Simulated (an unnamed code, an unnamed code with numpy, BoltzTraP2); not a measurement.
## CaS (Oldhamite): Seebeck coefficient, 900 K against p-type doping, fitted and tested on a withheld row

The database entry behind the starting cell differs from later determinations by our own check (0.1 to 0.3 % short, probably kX units), so it need not match the best structure at ambient conditions.

System: CaS (Oldhamite), 1 Ca and 1 S in the cell, space group Fm-3m. Cell as run: a = 4.021, b = 4.021, c = 4.021 Å, angles 60.0, 60.0, 60.0°, 2 atoms. From the study “CaS (Oldhamite): band edges, effective masses and transport”.

Method: DFT PBE, scalar-relativistic, plane waves, PAW (unnamed code). Settings shared by all rows: cutoff 420 eV, Gaussian occupations. Semilocal functionals usually give gaps that are too small, and light masses that are too light along with them. Without spin–orbit coupling the valence top is threefold; the coupling would split off one band and change the heavy-hole masses.

Boltzmann transport in rigid bands with a constant relaxation time, without phonon drag. Mean of the diagonal.

Results; the value marked ? is withheld:

```
p-type doping (cm⁻³)  Seebeck coefficient, 900 K (μV/K)
            1.000e17                              911.3
            1.000e18                              712.9
            3.000e18                              618.3
            1.000e19                              514.7
            3.000e19                              420.7
            1.000e20                              318.9
            3.000e20                                  ?
            1.000e21                              143.8
```

Q: Choose a law, fit it, and give the withheld Seebeck coefficient, 900 K (p-type doping = 3.000e20 cm⁻³).

**Law.** For a non-degenerate semiconductor the Seebeck coefficient moves by (k/e) ln 10 = 198 μV/K for each decade of carriers, a straight line in log10 n. Only rows with |S| over 200 μV/K (a picked bound, near the onset of degeneracy) and past any maximum of |S| are used. In symbols, S = c0 + c1 log10 n, with Seebeck coefficient, 900 K in μV/K.

**Fit.** Least squares on 6 rows: the means are 18.659 for log10 n and 582.8 for the value; the sums about the means are Sxx = 5.80337 and Sxy = -1146.89. So c1 = Sxy/Sxx = -197.624 and c0 = 582.8 − c1 × 18.659 = 4270.27.

```
p-type doping (cm⁻³)  log10 n  computed     fit  computed − fit
            1.000e17       17     911.3  910.66            0.64
            1.000e18       18     712.9  713.04           -0.14
            3.000e18   18.477     618.3  618.77           -0.47
            1.000e19       19     514.7  515.41           -0.71
            3.000e19   19.477     420.7  421.15           -0.45
            1.000e20       20     318.9  317.79            1.11
```

The slope is -198 μV/K a decade, 100 % of the non-degenerate 198.

**Prediction.** At p-type doping = 3.000e20 cm⁻³, log10 n = 20.477, so the law predicts 223.52 μV/K. The computed value is 229.9 μV/K, 6.38 above the prediction (2.9 % of it). The row lies beyond the fitted rows, so this is an extrapolation. The miss is 9.7 times the rms residual of the fit, 0.66.

Measured cost of this study's runs, whether or not they are used above (unnamed code, PBE, CaS, 2 atoms, cutoff 420 eV), all on 2 threads of Intel Xeon Platinum 8259CL at 2.50GHz (Skylake/Cascade Lake), shared host:

| run | k-mesh | dense mesh | wall time |
| --- | --- | --- | --- |
| SCF | 6×6×6 | – | 8.2 s |
| SCF | 8×8×8 | – | 0.81 s |
| SCF, dense-mesh levels and bands, from a saved state | 8×8×8 | 20×20×20 | 3.1 s |
| SCF and states at listed k-points, from a saved state | 8×8×8 | – | 1.7 s |

[Launcher and loader lines and one remark on files are left out of these logs.]

[Logs are printed without paths, hosts, clocks, repeated set-up lines and the standing remarks that a program may print on its own settings, such as how far it seeks lower states.]

[Hosts, paths, dates, database ids (printed as entryN), source tags and the programs' standing remarks are cut or masked in the printed files.]
